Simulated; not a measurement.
## KBr: electronic free energy of the static lattice less the lowest against volume, fitted and tested on a withheld row

System: KBr, 1 K and 1 Br in the cell, space group Fm-3m. From the study “KBr: band edges against volume”.

Method: DFT LDA, scalar-relativistic, plane waves, PAW. Settings shared by all rows: cutoff 420 eV, 6×6×6 k-mesh, Gaussian occupations, smearing width 0.01 eV, band mesh 14×14×14. A parabola through the 4 points from -1.0 to 1.5 GPa with the conduction minimum at Γ gives a gap of 4.32 eV and a slope of 149 meV/GPa at zero pressure. Semilocal functionals usually give gaps that are too small, and light masses that are too light along with them. Spin–orbit coupling is left out, which can shift and split bands of the heavier elements.

Each row is one run; the cell is scaled evenly and the fractional positions agree within 0.0002.

The table, with one value held back (times on 4 threads of Arm Neoverse V2, shared host):

| volume (Å³/atom) | electronic free energy of the static lattice less the lowest (meV/atom) | time |
| --- | --- | --- |
| 27.484 | 61.86 | 0.95 s |
| 29.1 | ? | 0.98 s |
| 30.394 | 6.59 | 1.1 s |
| 31.364 | 0.21 | 1.1 s |
| 33.304 | 0.00 | 1.1 s |

Choose a law, fit it, and give the withheld electronic free energy of the static lattice less the lowest (volume = 29.1 Å³/atom).

**Law.** Energy against volume follows the Birch–Murnaghan form, which is a polynomial in the Eulerian strain: second order (which fixes B′ at 4), a parabola in t = (V/30.394)^(−2/3) − 1. In symbols, E = c0 + c1 t + c2 t², with electronic free energy of the static lattice less the lowest in meV/atom.

**Fit.** Least squares on 4 rows gives c0 = 6.6716, c1 = 426.526 and c2 = 5311.75.

| volume (Å³/atom) | t | computed | fit | computed − fit |
| --- | --- | --- | --- | --- |
| 27.484 | 0.069396 | 61.86 | 61.851 | 0.009 |
| 30.394 | 0 | 6.59 | 6.672 | -0.082 |
| 31.364 | -0.020726 | 0.21 | 0.113 | 0.097 |
| 33.304 | -0.059134 | 0.00 | 0.024 | -0.024 |

The slope vanishes at t = -0.04015, so the minimum lies at V = 30.394 × (1 + t)^(−3/2) = 32.32 Å³/atom. There B = V d²E/dV² = (4/9)(1 + t)² (d²E/dt²) / V = 21.6 GPa.

**Prediction.** At volume = 29.1 Å³/atom, t = 0.029429, so the law predicts 23.824 meV/atom. The computed value is 23.49 meV/atom, 0.334 below the prediction. The row lies between fitted rows, so this is an interpolation.

[Hosts, paths, dates, database ids (printed as entryN), source tags and the programs' standing remarks are cut or masked in the printed files.]
